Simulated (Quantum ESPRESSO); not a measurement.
## TePb (Fm-3m): converging a phonon run

Aim: how the phonons of TePb (Fm-3m) move with one setting, and at what cost.

Calculated with Quantum ESPRESSO 7.5; DFT LDA, scalar-relativistic, plane waves, GBRV ultrasoft pseudopotentials.

The experiments to compare with:

For PbTe, rocksalt (melt-grown single-crystal fragment, about 42 um across, 125 K), “Correlated local dipoles in PbTe” (2017, arxiv:1709.02863) gives, by single-crystal x-ray diffraction: lattice constant a (cubic lattice constant a at 125 K) 6.4397 ± 0.0001 Å.

For PbTe, rock salt (bulk crystal, 5 K), “Lattice Properties of PbX (X = S, Se, Te): Experimental Studies and ab initio Calculations Including Spin-Orbit Effects” (2008, arxiv:0808.3152) quotes earlier work: infrared mode (TO at Gamma) 18 cm⁻¹ [soft, strongly anharmonic mode near a ferroelectric instability].

This is a report of a sequence of runs, with most program output left out.

## (1) Starting point

Symmetry: Fm-3m, No. 225, cubic system. The conventional cell has a = 6.462 Å, b = 6.462 Å, c = 6.462 Å, α = 90.00°, β = 90.00°, γ = 90.00°. Te has 6 Pb at 3.23 Å nearest. Nearest to Pb lie 6 Te at 3.23 Å. Farther neighbours and most contacts between anions are not listed.

Coordinates:

```cif
data_structure
_symmetry_space_group_name_H-M 'P 1'
_symmetry_Int_Tables_number 1
_cell_length_a 4.5693
_cell_length_b 4.5693
_cell_length_c 4.5693
_cell_angle_alpha 60.000
_cell_angle_beta 60.000
_cell_angle_gamma 60.000
_cell_volume 67.46
loop_
_atom_site_label
_atom_site_type_symbol
_atom_site_fract_x
_atom_site_fract_y
_atom_site_fract_z
_atom_site_occupancy
Te1 Te 0.50000 0.50000 0.50000 1
Pb2 Pb 0.00000 0.00000 0.00000 1
```

## (2) A probe with smearing

Before anything dear is run, a loose run with smearing shows whether this is a metal and how far the cell is from rest.

The input, probe.in:

```
&CONTROL
  calculation = 'scf'
  prefix      = 'x'
  outdir      = './tmp'
  pseudo_dir  = './pseudo'
  tprnfor     = .true.
  tstress     = .true.
  verbosity   = 'high'
/
&SYSTEM
  ibrav       = 0
  nat         = 2
  ntyp        = 2
  ecutwfc     = 40.0
  ecutrho     = 240.0
  occupations = 'smearing'
  smearing    = 'gaussian'
  degauss     = 0.01
/
&ELECTRONS
  conv_thr         = 1.0d-07
  mixing_beta      = 0.7
  electron_maxstep = 100
/
ATOMIC_SPECIES
 Te    127.6000  Te.upf
 Pb    207.2000  Pb.upf
CELL_PARAMETERS angstrom
    -3.231000000    0.000000000    3.231000000
     0.000000000    3.231000000    3.231000000
    -3.231000000    3.231000000    0.000000000
ATOMIC_POSITIONS crystal
 Te     0.500000000   0.500000000   0.500000000
 Pb     0.000000000   0.000000000   0.000000000
K_POINTS automatic
 6 6 6 0 0 0
```

Run with:

```
OMP_NUM_THREADS=1 mpirun -n 2 pw.x -nk 2 -in probe.in > probe.out
```

It took 4.4 s on 2 MPI ranks of Intel Xeon Platinum 8488C (Sapphire Rapids), shared host.

Read from the output:

- volume per atom: 33.73 Å³
- pressure: -1.836 GPa
- gap on the k-mesh: 0.6234 eV

A gap of 0.62 eV opens on this mesh, so the crystal is taken as an insulator; the start stands at -1.8 GPa.

## (3) Relaxing the cell and atoms

The relaxation runs at a cutoff a fifth above that of the response, since stress converges more slowly with the basis than frequencies do. Forces and stress are brought to rest with tight thresholds.

The input, relax.in:

```
&CONTROL
  calculation   = 'vc-relax'
  prefix        = 'x'
  outdir        = './tmp'
  pseudo_dir    = './pseudo'
  tprnfor       = .true.
  tstress       = .true.
  forc_conv_thr = 2.0d-05
  etot_conv_thr = 1.0d-07
  nstep         = 40
/
&SYSTEM
  ibrav       = 0
  nat         = 2
  ntyp        = 2
  ecutwfc     = 48
  ecutrho     = 288.0
  occupations = 'fixed'
  nbnd        = 12
/
&ELECTRONS
  conv_thr         = 1.0d-11
  mixing_beta      = 0.7
  electron_maxstep = 100
/
&IONS
/
&CELL
  press_conv_thr = 0.2
/
ATOMIC_SPECIES
 Te    127.6000  Te.upf
 Pb    207.2000  Pb.upf
CELL_PARAMETERS angstrom
    -3.231000000    0.000000000    3.231000000
     0.000000000    3.231000000    3.231000000
    -3.231000000    3.231000000    0.000000000
ATOMIC_POSITIONS crystal
 Te     0.500000000   0.500000000   0.500000000
 Pb     0.000000000   0.000000000   0.000000000
K_POINTS automatic
 6 6 6 0 0 0
```

Run with:

```
OMP_NUM_THREADS=1 mpirun -n 2 pw.x -nk 2 -in relax.in > relax.out
```

It took 38 s on 2 MPI ranks; 76 s of CPU time.

Relaxation path:

```tsv
step	energy less that of the first step (eV)	largest force (eV/Å)	pressure (GPa)	volume (Å³)
1	0.0000	0.0000	-1.87	67.46
2	-0.0066	0.0000	-1.47	66.82
3	-0.0134	0.0000	-0.83	65.87
4	-0.0162	0.0000	0.05	64.67
5	-0.0163	0.0000	0.00	64.74
6	-0.0163	0.0000	0.00	64.74
7	-0.0157	0.0000	-0.01	64.74
```

```tsv
conventional cell, symmetrised	before	after	change
a (Å)	6.462	6.374	-1.4 %
b (Å)	6.462	6.374	-1.4 %
c (Å)	6.462	6.374	-1.4 %
volume (Å³/atom)	33.73	32.37	-4.0 %
```

The relaxed structure:

```xyz
2
Lattice="-3.1869 0.0000 3.1869 0.0000 3.1869 3.1869 -3.1869 3.1869 0.0000" Properties=species:S:1:pos:R:3 pbc="T T T"
Te   -3.1869    3.1869    3.1869
Pb    0.0000    0.0000    0.0000
```

The last row of the table of steps is pw.x's closing run on a basis chosen anew for the final cell, so its energy can jump.

Numbers from this step:

```
volume per atom   : 32.37 Å³
pressure          : -0.009 GPa
gap on the k-mesh : 0.5301 eV
```

The volume changes by -4.0 % from the cell with which this run began.

## (4) Self-consistent run for the response

The response is built on this ground state, so it is converged far tighter than an energy would need. With a gap, occupations are fixed, which also allows the response to an electric field.

The input, scf.in:

```
&CONTROL
  calculation = 'scf'
  prefix      = 'x'
  outdir      = './tmp'
  pseudo_dir  = './pseudo'
  tprnfor     = .true.
  tstress     = .true.
/
&SYSTEM
  ibrav       = 0
  nat         = 2
  ntyp        = 2
  ecutwfc     = 40.0
  ecutrho     = 240.0
  occupations = 'fixed'
  nbnd        = 12
/
&ELECTRONS
  conv_thr         = 1.0d-12
  mixing_beta      = 0.7
  electron_maxstep = 100
/
ATOMIC_SPECIES
 Te    127.6000  Te.upf
 Pb    207.2000  Pb.upf
CELL_PARAMETERS angstrom
    -3.186939221    0.000000000    3.186939221
     0.000000000    3.186939221    3.186939221
    -3.186939221    3.186939221    0.000000000
ATOMIC_POSITIONS crystal
 Te     0.500000000   0.500000000   0.500000000
 Pb     0.000000000   0.000000000   0.000000000
K_POINTS automatic
 6 6 6 0 0 0
```

Run with:

```
OMP_NUM_THREADS=1 mpirun -n 2 pw.x -nk 2 -in scf.in > scf.out
```

Wall time 8.2 s (2 MPI ranks); 16 s of CPU time.

Read from the output:

```yaml
pressure: 0.02 GPa
gap_on_the_k_mesh: 0.5302 eV
```

The cell stands at 0.02 GPa, close enough for phonons.

## (5) Linear response at Γ

At q = 0 one unit cell holds all displacements; symmetry groups them into irreducible representations that are solved one by one. The response to a field gives ε∞ and the Born charges, which polar modes need.

The input, ph.in:

```
phonons
&INPUTPH
  prefix = 'x'
  outdir = './tmp'
  fildyn = 'g.dyn'
  tr2_ph = 1.0d-18
  epsil  = .true.
/
0.000000000000 0.000000000000 0.000000000000
```

Run with:

```
OMP_NUM_THREADS=1 mpirun -n 2 ph.x -nk 2 -in ph.in > ph.out
```

The job ended after 57 s (2 MPI ranks; 1.9 min of CPU time).

Read from the output:

| Property | Result |
| --- | --- |
| miss of the charge sum rule | 0.06876 e |
| largest acoustic frequency at the zone centre before the sum rule | -4.74 cm⁻¹ |
| highest optical zone-centre mode (no LO-TO term) | 32.95 cm⁻¹ |
| lowest optical zone-centre mode | 32.95 cm⁻¹ |
| mean high-frequency dielectric constant | 39.41 |
| largest Born charge in size (third of the trace) | 5.730 e |

Born charge (rows field, columns displacement), before the sum rule (e), principal values of the symmetric part by kind of site:

```tsv
atom	atoms with these values	low	middle	high	mean
Te1	1	-5.73	-5.73	-5.73	-5.73
Pb2	1	5.66	5.66	5.66	5.66
```

In full for Te1:

```
-5.73  0.00  0.00
 0.00 -5.73  0.00
 0.00  0.00 -5.73
```

High-frequency dielectric tensor:

```
39.41  0.00  0.00
 0.00 39.41  0.00
 0.00  0.00 39.41
```

The acoustic modes at Γ come out as far as 4.7 cm⁻¹ from zero, where they should vanish, a small numerical error; the Born charges miss their sum rule by 0.069 e, too much: mesh or cutoff is short for the field response.

## (6) Zone-centre analysis

A rigid shift of the crystal must cost nothing, but grids and finite bases break this; the acoustic sum rule is imposed before the matrix is diagonalised again. With Born charges the intensities follow, and the static dielectric tensor.

The input, dynmat.in:

```
&INPUT
  fildyn = 'g.dyn'
  asr    = 'simple'
  fileig = 'dynmat.eig'
  lperm  = .true.
/
```

Run with:

```
dynmat.x -in dynmat.in > dynmat.out
```

Run time: 0.65 s. Hardware: 1 thread.

Numbers from this step:

- highest optical zone-centre mode (no LO-TO term): 33.27 cm⁻¹
- lowest optical zone-centre mode: 33.27 cm⁻¹
- mean static dielectric constant: 321.4

Unit eigenvectors of the mass-weighted matrix after the sum rule; no LO-TO term. Modes at Γ, with each element's share of the kinetic energy:

```tsv
mode	frequency (cm⁻¹)	symmetry	Te %	Pb %
1	0.0	acoustic	38	62
2	0.0	acoustic	38	62
3	0.0	acoustic	38	62
4	33.3	T1u	62	38
5	33.3	T1u	62	38
6	33.3	T1u	62	38
```

Displacements in mode 5 (33.3 cm⁻¹), the largest set to 1:
```
Te1  0.00  0.00  1.00
Pb2  0.00  0.00 -0.62
```

Degenerate modes summed, no LO-TO term. Infrared lines, with heights relative to the strongest:

```tsv
position (cm⁻¹)	lines merged	label	IR intensity, relative
33	3	T1u	100
```

Static dielectric tensor (ions relaxed, fixed cell):

```
321.4   0.0   0.0
  0.0 321.4   0.0
  0.0   0.0 321.4
```

The rule also moves an optical mode by 0.3 cm⁻¹.

## (7) The LO-TO splitting (1 0 0)

A longitudinal polar mode sets up a macroscopic field that stiffens it; the term hangs on the direction from which q goes to zero.

The input, dynmat.in:

```
&INPUT
  fildyn = 'g.dyn'
  asr    = 'simple'
  fileig = 'dynmat.eig'
  q(1)   = 1.0
  q(2)   = 0.0
  q(3)   = 0.0
/
```

Run with:

```
dynmat.x -in dynmat.in > dynmat.out
```

Elapsed: 0.61 s, on 1 thread.

Numbers from this step:

```yaml
highest_mode_moved_by_the_lo_to_term: 95.03 cm⁻¹
```

Zone-centre frequencies as printed; negative means imaginary. Modes:

```tsv
mode	frequency (cm⁻¹)
1	0
2	0
3	0
4	33.27
5	33.27
6	95.03
```

The field moves one mode, from 33 to 95 cm⁻¹; the others stay.

## (8) Ground state, k mesh 2×2×2

The response is a sum over the zone, so the k mesh is scanned at a fixed cell.

Changes to scf.in since step 4:

```diff
@@ -33,2 +33,2 @@
 K_POINTS automatic
- 6 6 6 0 0 0
+ 2 2 2 0 0 0
```

Run with:

```
OMP_NUM_THREADS=1 mpirun -n 2 pw.x -nk 2 -in scf.in > scf.out
```

The job ended after 4 s (2 MPI ranks; 7.5 s of CPU time).

## (9) Linear response at Γ, k mesh 2×2×2

It starts from a fresh copy of the ground state of step 8.

Changes to ph.in since step 5:

```diff
@@ -4,3 +4,3 @@
   outdir = './tmp'
-  fildyn = 'g.dyn'
+  fildyn = 's.dyn'
   tr2_ph = 1.0d-18
```

Run with:

```
OMP_NUM_THREADS=1 mpirun -n 2 ph.x -nk 2 -in ph.in > ph.out
```

Elapsed: 26 s, on 2 MPI ranks; 51 s of CPU time.

## (10) Ground state, k mesh 3×3×3

Changes to scf.in since step 8:

```diff
@@ -33,2 +33,2 @@
 K_POINTS automatic
- 2 2 2 0 0 0
+ 3 3 3 0 0 0
```

Run with:

```
OMP_NUM_THREADS=1 mpirun -n 2 pw.x -nk 2 -in scf.in > scf.out
```

Wall time 4.2 s (2 MPI ranks); 8 s of CPU time.

## (11) Linear response at Γ, k mesh 3×3×3

It starts from a fresh copy of the ground state of step 10.

ph.in is that of step 9.

Run with:

```
OMP_NUM_THREADS=1 mpirun -n 2 ph.x -nk 2 -in ph.in > ph.out
```

The job ended after 24 s (2 MPI ranks; 48 s of CPU time).

## (12) Self-consistent run for the response, k mesh 4×4×4

Changes to scf.in since step 10:

```diff
@@ -33,2 +33,2 @@
 K_POINTS automatic
- 3 3 3 0 0 0
+ 4 4 4 0 0 0
```

Run with:

```
OMP_NUM_THREADS=1 mpirun -n 2 pw.x -nk 2 -in scf.in > scf.out
```

Run time: 5.3 s. Hardware: 2 MPI ranks; 10 s of CPU time.

## (13) Zone-centre response, k mesh 4×4×4

It starts from a fresh copy of the ground state of step 12.

ph.in is that of step 11.

Run with:

```
OMP_NUM_THREADS=1 mpirun -n 2 ph.x -nk 2 -in ph.in > ph.out
```

Run time: 34 s. Hardware: 2 MPI ranks.

## (14) Linear response at Γ, k mesh 6×6×6

It starts from a fresh copy of the ground state of step 4.

ph.in is that of step 13.

It took 55 s on 2 MPI ranks.

The highest optical mode without the LO-TO term lies at 33.0 cm⁻¹, +78.1 from the run before.

## (15) Self-consistent run for the response, k mesh 8×8×8

Changes to scf.in since step 12:

```diff
@@ -33,2 +33,2 @@
 K_POINTS automatic
- 4 4 4 0 0 0
+ 8 8 8 0 0 0
```

Run with:

```
OMP_NUM_THREADS=1 mpirun -n 2 pw.x -nk 2 -in scf.in > scf.out
```

Run time: 9.5 s. Hardware: 2 MPI ranks; 19 s of CPU time.

## (16) Linear response at Γ, k mesh 8×8×8

It starts from a fresh copy of the ground state of step 15.

ph.in is that of step 14.

Run with:

```
OMP_NUM_THREADS=1 mpirun -n 2 ph.x -nk 2 -in ph.in > ph.out
```

It took 96 s on 2 MPI ranks; 3.2 min of CPU time.

The highest optical mode without the LO-TO term lies at 42.5 cm⁻¹, +9.6 from the run before.

## (17) Self-consistent run for the response, k mesh 10×10×10

Changes to scf.in since step 15:

```diff
@@ -33,2 +33,2 @@
 K_POINTS automatic
- 8 8 8 0 0 0
+ 10 10 10 0 0 0
```

Run with:

```
OMP_NUM_THREADS=1 mpirun -n 2 pw.x -nk 2 -in scf.in > scf.out
```

The job ended after 14 s (2 MPI ranks).

## (18) Linear response at Γ, k mesh 10×10×10

It starts from a fresh copy of the ground state of step 17.

ph.in is that of step 16.

Run with:

```
OMP_NUM_THREADS=1 mpirun -n 2 ph.x -nk 2 -in ph.in > ph.out
```

It took 2.4 min on 2 MPI ranks.

The highest optical mode without the LO-TO term lies at 45.7 cm⁻¹, +3.2 from the run before.

## (19) The series together: k divisions

No sum rule. Series, by row:

```tsv
k divisions (longest)	mode 1 (cm⁻¹)	mode 2 (cm⁻¹)	mode 3 (cm⁻¹)	mode 4 (cm⁻¹)	mode 5 (cm⁻¹)	mode 6 (cm⁻¹)	mean ε∞	pressure (GPa)	CPU time (s)
2	-223.2	-223.2	-223.2	-5.12	-5.12	-5.12	935.9	8.59	58.1
3	-26.83	-26.83	-26.83	-4.72	-4.72	-4.72	13.8	-0.07	55.7
4	-45.18	-45.18	-45.18	-4.77	-4.77	-4.77	63.24	0.03	77.1
6	-4.74	-4.74	-4.74	32.95	32.95	32.95	39.41	0.02	125.6
8	-4.74	-4.74	-4.74	42.52	42.52	42.52	36.62	0	210.3
10	-4.74	-4.74	-4.74	45.73	45.73	45.73	34.9	-0.01	318.3
```

Shifts of the modes along the series. Table of frequency less that of the tightest run, optical mode 1 by k divisions:

```tsv
k divisions	frequency less that of the tightest run, optical mode 1 (cm⁻¹)
2.00	-269
3.00	-72.6
4.00	-90.9
6.00	-12.8
8.00	-3.21
10.00	0
```

The loosest runs are far off; in its optical modes the run next to the reference lies 3.21 cm⁻¹ from it.

## (20) Zone-centre response, tr2_ph 1e-08

tr2_ph bounds the squared change of the induced potential; errors in the frequencies go with its root.

It starts from a fresh copy of the ground state of step 4.

Changes to ph.in since step 18:

```diff
@@ -5,3 +5,3 @@
   fildyn = 's.dyn'
-  tr2_ph = 1.0d-18
+  tr2_ph = 1.0d-08
   epsil  = .true.
```

Wall time 22 s (2 MPI ranks).

[end of part 1 of 2]

[Host names and launcher messages were left out of these logs when they were recorded.]

[Logs are printed without paths, hosts, clocks, repeated set-up lines and the standing remarks that a program may print on its own settings, such as how far it seeks lower states.]

[Hosts, paths, dates, database ids (printed as entryN), source tags and the programs' standing remarks are cut or masked in the printed files.]
